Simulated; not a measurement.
## Optical spectrum of MnCl2 (model structure), level by level

How far do the settings move the optical read-outs of MnCl2 (model structure)? The structure is a model built here, which may or may not match a known phase.

Calculated with an electronic-structure code; DFT, PBE+U, plane-wave PAW, default files, scalar-relativistic, independent-particle optical response without local fields.

In doubt: masses and optical values from hybrid runs of this build are listed as unsure, which bears on optical spectra.

## (1) Set-up

The cell holds 3 atoms: 1 Mn and 2 Cl. Cell: a = 3.543 Å, b = 3.543 Å, c = 29.303 Å, α = 90.0°, β = 90.0°, γ = 60.0°. All Br replaced by Cl in a single layer of MnBr2. Vacuum lies along c. The height across the vacuum is the one that the program set for its solve, not the one typed.

## (2) Relaxation

The structure was built or cut out here, so it is relaxed before any spectrum is computed.

This step: DFT, PBE+U, plane-wave PAW, default files, scalar-relativistic, relaxation.

input.yaml

```yaml
crystal:
  lattice:
    - [3.54327668, 0.0, 0.0]
    - [1.77163834, 3.06856762, 0.0]
    - [0.0, 0.0, 19.00877751]
  atoms:
    - { symbol: Mn, position: [0.0, 0.0, 0.5], spin: 4.0 }
    - { symbol: Cl, position: [0.66666667, 0.66666667, 0.42762389] }
    - { symbol: Cl, position: [0.33333333, 0.33333333, 0.57237611] }
  periodic: [true, true, false]
magnetization:
  spin_polarized: true
kpoints:
  mp_grid: { grid: [9, 9, 1] }
scf:
  occupations: { method: fermi_dirac, width: 0.05 }
hamiltonian:
  xc: pbe
  pseudopotentials: { kind: paw }
  hubbard: [{ species: Mn, l: d, u_eff: 3.9 }]
output:
  forces: true
  stress: true
relax:
  f_tol: 0.02
  max_steps: 50
  cell: {}
```

On the command line:

```
dft run input.yaml --threads 4 --pin off --max-ram 8192MiB --backend cpu --events-out ev --progress --plain --runs-dir out
```

Numbers of over 12 decimals in the logs are rounded to 6 here.

The log of the run:

```text
[...]
F+E_penalty+E_count = -6060.53195686 eV   max|allowed force component| = 8.194e-4 eV/Å   (the final SCF, on the basis selected at the relaxed cell)
  cell:  # Å, volume = 360.1722 Å³
    - [3.767322, 0, 0]
    - [1.883661, 3.262597, 0]
    - [0, 0, 29.303125]
  atoms:
    - { symbol: Mn, position: [0, 0, 0.324347] }
    - { symbol: Cl, position: [0.666667, 0.666667, 0.276787] }
    - { symbol: Cl, position: [0.333333, 0.333333, 0.371907] }
[key lines of the parts left out:]
SCF converged after 8 iterations
Magnetization: 5.0000 μB (17.0000 up, 12.0000 down)
Free energy (F): -6060.531957 eV
Fermi energy:    -5.310626 eV
P = ½ c Tr σ = 0.0230 N/m
```

The job ended after 22 s (4 threads of Intel Xeon Platinum 8488C (Sapphire Rapids), shared host; peak memory 0.93 GiB).

With the open boundary the program solves in a cell lengthened to 29.3 Å along the normal; volumes below are of that cell.

Step by step:

```
step  energy less that of the first step (eV)  largest force component (eV/Å)  volume (Å³)
   1                                   0.0000                          0.9145       318.61
   2                                  -0.1902                          0.1315       335.11
   3                                  -0.2344                          0.0130       353.50
   4                                  -0.2372                          0.0005       360.17
  5*                                  -0.2389                          0.0008       360.17
  5*                                  -0.2389                          0.0008       360.17
```

Relaxation steps marked * repeat the geometry before them on a plane-wave basis chosen anew for their cell, so energy and pressure can jump there.

The run keeps the 12 symmetry operations that it works with, so distortions that break them were not tested.

```
cell as run  before  after  change
      a (Å)   3.543  3.767  +6.3 %
      b (Å)   3.543  3.767  +6.3 %
```

The atoms that moved most (Å, along periodic axes as changes of fractional coordinates times the final cell, across vacuum about the mean position):

```
atom     dx     dy      dz  length
 Cl3  0.000  0.000   0.018   0.018
 Cl2  0.000  0.000  -0.018   0.018
```

Final coordinates:

```cif
data_structure
_symmetry_space_group_name_H-M 'P 1'
_symmetry_Int_Tables_number 1
_cell_length_a 3.7673
_cell_length_b 3.7673
_cell_length_c 29.3031
_cell_angle_alpha 90.000
_cell_angle_beta 90.000
_cell_angle_gamma 60.000
_cell_volume 360.17
loop_
_atom_site_label
_atom_site_type_symbol
_atom_site_fract_x
_atom_site_fract_y
_atom_site_fract_z
_atom_site_occupancy
Mn1 Mn 0.00000 0.00000 0.32435 1
Cl2 Cl 0.66667 0.66667 0.27679 1
Cl3 Cl 0.33333 0.33333 0.37191 1
```

The relaxation ends with a largest force component of 8.2e-4 eV/Å.

## (3) Spectrum

With the density converged, the vertical transitions are summed over the zone.

This step: DFT, PBE+U, plane-wave PAW, default files, scalar-relativistic, independent-particle optical response without local fields.

input.yaml

```yaml
crystal:
  lattice:
    - [3.7673224558, 0.0, 0.0]
    - [1.8836612279, 3.262596951, 0.0]
    - [0.0, 0.0, 17.79]
  atoms:
    - { symbol: Mn, position: [0.0, 0.0, 0.5], spin: 4.0 }
    - { symbol: Cl, position: [0.6666666667, 0.6666666667, 0.4216606941] }
    - { symbol: Cl, position: [0.3333333333, 0.3333333333, 0.5783393059] }
magnetization:
  spin_polarized: true
kpoints:
  mp_grid: { grid: [8, 8, 1] }
scf:
  occupations: { method: gaussian, width: 0.02 }
hamiltonian:
  xc: pbe
  pseudopotentials: { kind: paw }
  hubbard: [{ species: Mn, l: d, u_eff: 3.9 }]
output:
  optics:
    e_range: [0, 15]
    de: 0.05
    sigma: 0.15
    nscf_kmesh: { grid: [15, 15, 1] }
    bands: { spectra_wanted_up_to: 15 }
```

The log of the run:

```text
[...]
Crystal: 3 atoms, lattice volume = 218.661 Å³
Basis set: ecut = 420 eV, 4283 PW (Γ)
Bands: 21, of which v1, the nominal top of the filled ones, is band 15 counted from 1 (14 counted from 0)
[...]
k-points: 10 of 64
[...]
SCF 1 converged in 15 iterations: F = -6060.531978 eV  dr2 = 7.18e-13
[...]
SCF converged after 15 iterations
Magnetization: 5.0000 μB (17.0000 up, 12.0000 down)
[...]
Free energy (F): -6060.531978 eV
[...]
Fermi energy:    -1.757261 eV
[...]
(head of the table of spectra)
# eps_inf(xx yy zz) = 1.883602 1.883602 1.781551
# eps_inf_bands = all
# eps_inf_summed_bands(xx yy zz) = 1.862445 1.862445 1.759982
# eps_inf_completed(xx yy zz) = 1.883602 1.883602 1.781551
# k_sum = mesh_cells
# eps2_relative_error = 0.0080
# eps_inf_relative_error = 0.0042
# f_sum_n_eff(xx yy zz) = 16.260602 16.260602 16.198140 of n_electrons = 29.000000
# f_sum_n_eff_momentum_only(xx yy zz) = 17.815176 17.815176 17.695017
# n_bands = 55
# n_bands_set_by = photon_energy
# valid_up_to_ev = 20.269833
# evaluated_top_ev = 103.750000
# all_electron_strengths = true
# band_completion = completed
# lanczos_steps = 8
# wanted_up_to_ev = 15.000000
# change_inside_cells = 0.0004 (estimated)
```

The job ended after 25 s (4 threads; peak memory 1.4 GiB; 98 s of CPU time).

Read-outs, printed or worked out from the files:

| Quantity | Value |
| --- | --- |
| magnetization | 5 μB |
| absolute magnetization | 5.000 μB |
| site moments | 4.526, 0.05834, 0.05834 μB |
| static polarisability along x | 1.251 Å |
| onset (0.5 % absorbance, or the direct gap if higher) | 5.301 eV |
| strongest absorbance peak | 12.00 eV |
| peak absorbance | 12.79 % |
| least direct gap on the mesh | 4.375 eV |
| bands summed | 55 |
| spectra valid up to | 20.27 eV |
| program's estimate of the k-sum error in Im epsilon | 0.8 % |
| electrons in the f-sum | 16.26 |

The absorbance of the free sheet, E ∥ x or y has structure finer than the step of the table below, so its rows give means over 0.25 eV, whole bins alone (the curve runs from 0 to 15 eV). Peaks (eV: height): 6.100: 9.64, 7.000: 12.5, 9.000: 12.4, 9.850: 11.8, 12.000: 12.8, 12.900: 11.4.

The absorbance of the free sheet, E ∥ x or y by photon energy; means over each step:

photon energy (eV), absorbance of the free sheet, E ∥ x or y (%) and a bar:
```
     4.00        0.0 
     4.25        0.0 
     4.50        0.0 
     4.75        0.1 
     5.00        0.1 
     5.25        0.4 #
     5.50        3.4 ########
     5.75        5.2 ############
     6.00        8.4 ####################
     6.25        8.1 ###################
     6.50        6.6 ################
     6.75        8.1 ####################
     7.00       11.9 ############################
     7.25       10.3 #########################
     7.50        9.9 ########################
     7.75        7.8 ###################
     8.00        7.4 ##################
     8.25        7.7 ##################
     8.50        7.9 ###################
     8.75       10.6 #########################
     9.00       12.1 #############################
     9.25       10.4 #########################
     9.50        9.6 #######################
     9.75       11.1 ###########################
    10.00       10.9 ##########################
    10.25       10.3 #########################
    10.50        9.3 ######################
    10.75        9.4 #######################
    11.00       10.3 #########################
    11.25       10.6 #########################
    11.50       10.6 ##########################
    11.75       11.3 ###########################
    12.00       12.5 ##############################
    12.25       10.6 ##########################
    12.50        8.7 #####################
    12.75       10.1 ########################
    13.00       10.5 #########################
    13.25        8.5 ####################
    13.50        8.5 ####################
    13.75        7.5 ##################
    14.00        5.8 ##############
    14.25        4.9 ############
    14.50        4.6 ###########
    14.75        5.0 ############
```

## (4) Cutoff, 600 eV

Against step 3, at the same geometry, the cutoff changes.

A check of the basis size.

input.yaml, as its differences from that of step 3:

```diff
@@ -19,2 +19,4 @@
   hubbard: [{ species: Mn, l: d, u_eff: 3.9 }]
+basis:
+  ecutwfc: 600
 output:
```

A higher cutoff as a rule lowers the total energy; the question is whether the property still moves.

The log of the run:

```text
[...]
Crystal: 3 atoms, lattice volume = 218.661 Å³
Basis set: ecut = 600 eV, 7313 PW (Γ)
Bands: 21, of which v1, the nominal top of the filled ones, is band 15 counted from 1 (14 counted from 0)
[...]
k-points: 10 of 64
[...]
SCF 1 converged in 15 iterations: F = -6060.536435 eV  dr2 = 2.99e-13
[...]
SCF converged after 15 iterations
Magnetization: 5.0000 μB (17.0000 up, 12.0000 down)
[...]
Free energy (F): -6060.536435 eV
[...]
Fermi energy:    -1.756838 eV
[...]
(head of the table of spectra)
# eps_inf(xx yy zz) = 1.883514 1.883514 1.781513
# eps_inf_bands = all
# eps_inf_summed_bands(xx yy zz) = 1.862347 1.862347 1.759932
# eps_inf_completed(xx yy zz) = 1.883514 1.883514 1.781513
# k_sum = mesh_cells
# eps2_relative_error = 0.0080
# eps_inf_relative_error = 0.0040
# f_sum_n_eff(xx yy zz) = 16.259801 16.259801 16.197328 of n_electrons = 29.000000
# f_sum_n_eff_momentum_only(xx yy zz) = 17.817108 17.817108 17.696921
# n_bands = 55
# n_bands_set_by = photon_energy
# valid_up_to_ev = 20.274611
# evaluated_top_ev = 103.750000
# all_electron_strengths = true
# band_completion = completed
# lanczos_steps = 10
# wanted_up_to_ev = 15.000000
# change_inside_cells = 0.0004 (estimated)
```

Wall time 46 s (4 threads); peak memory 1.8 GiB; 2.8 min of CPU time.

This step gave:

- site moments: 4.526, 0.05825, 0.05825 μB
- onset (0.5 % absorbance, or the direct gap if higher): 5.302 eV
- peak absorbance: 12.80 %

The absorbance of the free sheet has structure finer than the step of the table below, so its rows give means over 0.5 eV, whole bins alone (the curve runs from 0 to 15 eV). Peaks (eV: height): base run 6.10: 9.64, 7.00: 12.5, 9.00: 12.4, 9.85: 11.8, 12.00: 12.8, 12.90: 11.4; cutoff, 600 eV 6.10: 9.64, 7.00: 12.5, 9.00: 12.4, 9.85: 11.8, 12.00: 12.8, 12.90: 11.4.

The runs together. Table of absorbance of the free sheet by photon energy; means over each step:

```
photon energy (eV)  base run (%)  cutoff, 600 eV (%)
               4.0        1.1e-4              1.1e-4
               4.5        0.0214              0.0214
               5.0        0.0958              0.0956
               5.5          3.09                3.08
               6.0          7.74                7.74
               6.5          6.94                6.94
               7.0          10.8                10.9
               7.5          9.52                9.52
               8.0          7.50                7.50
               8.5          8.32                8.33
               9.0          11.6                11.6
               9.5          9.89                9.89
              10.0          10.9                10.9
              10.5          9.49                9.50
              11.0          10.3                10.3
              11.5          10.7                10.7
              12.0          12.0                12.0
              12.5          9.17                9.16
              13.0          10.2                10.2
              13.5          8.31                8.31
              14.0          5.91                5.92
              14.5          4.71                4.72
```

The static polarisability stays at 1.25 Å, the least direct gap stays at 4.38 eV, the onset stays at 5.30 eV and the strongest peak stays at 12.0 eV, at 1.8 times the base run's time.

## (5) Hybrid HSE06

With a share of exact exchange the empty bands move up; the electron-hole attraction is still left out at this level.

This step: DFT, HSE06+U, plane-wave PAW, default files, scalar-relativistic, independent-particle optical response without local fields.

input.yaml, the sections that differ from step 4:

```yaml
kpoints:
  mp_grid: { grid: [5, 5, 1] }
scf:
  occupations: { method: gaussian, width: 0.02 }
  n_extra_bands: 18
hamiltonian:
  xc: hse06
  pseudopotentials: { kind: paw }
  hubbard: [{ species: Mn, l: d, u_eff: 3.9 }]
output:
  optics:
    e_range: [0, 15]
    de: 0.05
    sigma: 0.15
    nscf_kmesh: { grid: [9, 9, 1] }
    bands: scf
# crystal, magnetization: as in step 4
# basis: removed
```

The log of the run:

```text
[...]
Crystal: 3 atoms, lattice volume = 218.661 Å³
Basis set: ecut = 420 eV, 4283 PW (Γ)
Bands: 33, of which v1, the nominal top of the filled ones, is band 15 counted from 1 (14 counted from 0)
[...]
k-points: 5 of 25
[...]
SCF 1 converged in 16 iterations: F = -6060.528710 eV  dr2 = 1.17e-13
[...]
SCF 4 converged in 4 iterations: F = -6062.636466 eV  dr2 = 7.37e-12
[...]
Magnetization: 5.0000 μB (17.0000 up, 12.0000 down)
[...]
Free energy (F): -6062.636466 eV
[...]
Fermi energy:    -1.996282 eV
[...]
(head of the table of spectra)
# eps_inf(xx yy zz) = 1.616933 1.616933 1.553509
# eps_inf_bands = summed_by_request
# eps_inf_summed_bands(xx yy zz) = 1.616933 1.616933 1.553509
# k_sum = mesh_points (a hybrid's exchange is known at the k-points alone)
# f_sum_n_eff(xx yy zz) = 14.777099 14.777099 14.553738 of n_electrons = 29.000000
# f_sum_n_eff_momentum_only(xx yy zz) = 11.775859 11.775859 11.659223
# n_bands = 33
# valid_up_to_ev = 12.097648
# loss_band_truncation_warned_of = loss_summed_bands_xx loss_summed_bands_yy loss_summed_bands_zz
# evaluated_top_ev = 102.900000
# all_electron_strengths = true
```

It took 8 min on 4 threads; peak memory 1.8 GiB.

This step gave:

* absolute magnetization: 5.003 μB
* site moments: 4.603, 0.04123, 0.04123 μB
* static polarisability along x: 0.8734 Å
* least direct gap on the mesh: 5.969 eV
* bands summed: 33
* spectra valid up to: 12.10 eV
* electrons in the f-sum: 14.78

The sum runs over mesh points 0.21 Å⁻¹ apart with no interpolation, so peaks are partly noise of the mesh and static values carry its error.

The runs together. Table of absorbance of the free sheet by photon energy; read off at these points:

```
photon energy (eV)  base run (%)  hybrid HSE06 (%)
             4.250       0.00111                 0
             4.500        0.0194                 0
             4.750        0.0501                 0
             5.000        0.0817                 0
             5.250         0.258                 0
             5.500          3.52                 0
             5.750          4.92                 0
             6.000          8.83            1.6e-4
             6.250          8.03            0.0650
             6.500          6.52             0.142
             6.750          7.69             0.511
             7.000          12.5             0.396
             7.250          10.1              2.40
             7.500          10.2              3.46
             7.750          7.64              3.55
             8.000          7.37              5.25
             8.250          7.82              6.90
             8.450          7.29              15.3
             8.500          7.54              14.9
             8.750          10.7              8.85
             9.000          12.4              18.1
             9.250          10.2              11.7
             9.500          9.49              10.6
             9.750          11.3              9.26
             9.850          11.8              10.1
            10.000          10.8              13.4
            10.250          10.4              11.3
            10.500          9.18              13.4
            10.750          9.36              13.9
            11.000          10.3              8.37
            11.250          10.7              10.3
            11.500          10.6              10.8
            11.750          11.2              12.7
            12.000          12.8              13.4
            12.250          10.6                 -
            12.500          8.58                 -
            12.750          10.2                 -
            12.900          11.4                 -
            13.000          10.6                 -
            13.250          8.34                 -
            13.500          8.63                 -
            13.750          7.47                 -
            14.000          5.72                 -
            14.250          4.95                 -
            14.500          4.53                 -
            14.750          4.97                 -
            15.000          5.40                 -
```

The static polarisability goes from 1.25 to 0.873 Å and the least direct gap goes from 4.38 to 5.97 eV, at 19 times the base run's time. Part of this change is the error of a sum at mesh points without interpolation, not the method.

## (6) One more variant

In this try the input is made faulty on purpose, to show what that does.

This step: DFT, PBE+U, plane-wave PAW, default files, scalar-relativistic, independent-particle optical response without local fields.

input.yaml, the sections that differ from step 5:

```yaml
kpoints:
  mp_grid: { grid: [8, 8, 1] }
scf:
  occupations: { method: gaussian, width: 0.02 }
  max_iter: 60
hamiltonian:
  xc: pbe
  pseudopotentials: { kind: paw }
  hubbard: [{ species: Mn, l: d, u_eff: 3.9 }]
output:
  optics:
    e_range: [0, 15]
    de: 0.05
    sigma: "0.1 nm"
    nscf_kmesh: { grid: [15, 15, 1] }
    bands: { spectra_wanted_up_to: 15 }
# crystal, magnetization: as in step 5
```

The log of the run:

```text
Error: YAML parse error: error: line 25 column 12: expected [energy], got [length] (`nm`)
  --> <input>:25:12
   |
23 |     e_range: [0, 15]
24 |     de: 0.05
25 |     sigma: "0.1 nm"
   |            ^ expected [energy], got [length] (`nm`)
26 |     nscf_kmesh: { grid: [15, 15, 1] }
27 |     bands: { spectra_wanted_up_to: 15 }
   |
```

The job ended after 0.02 s (4 threads; peak memory 0.039 GiB).

The run ended with an error.

The program's message: “Error: YAML parse error: error: line 25 column 12: expected [energy], got [length] (`nm`)”

The change that led to it: output.optics.sigma = "0.1 nm".

The base run's input doesn't have this fault.

(Part 1 of 2 ends here.)

[Logs are printed without paths, hosts, clocks, repeated set-up lines and the standing remarks that a program may print on its own settings, such as how far it seeks lower states.]

[Hosts, paths, dates, database ids (printed as entryN), source tags and the programs' standing remarks are cut or masked in the printed files.]
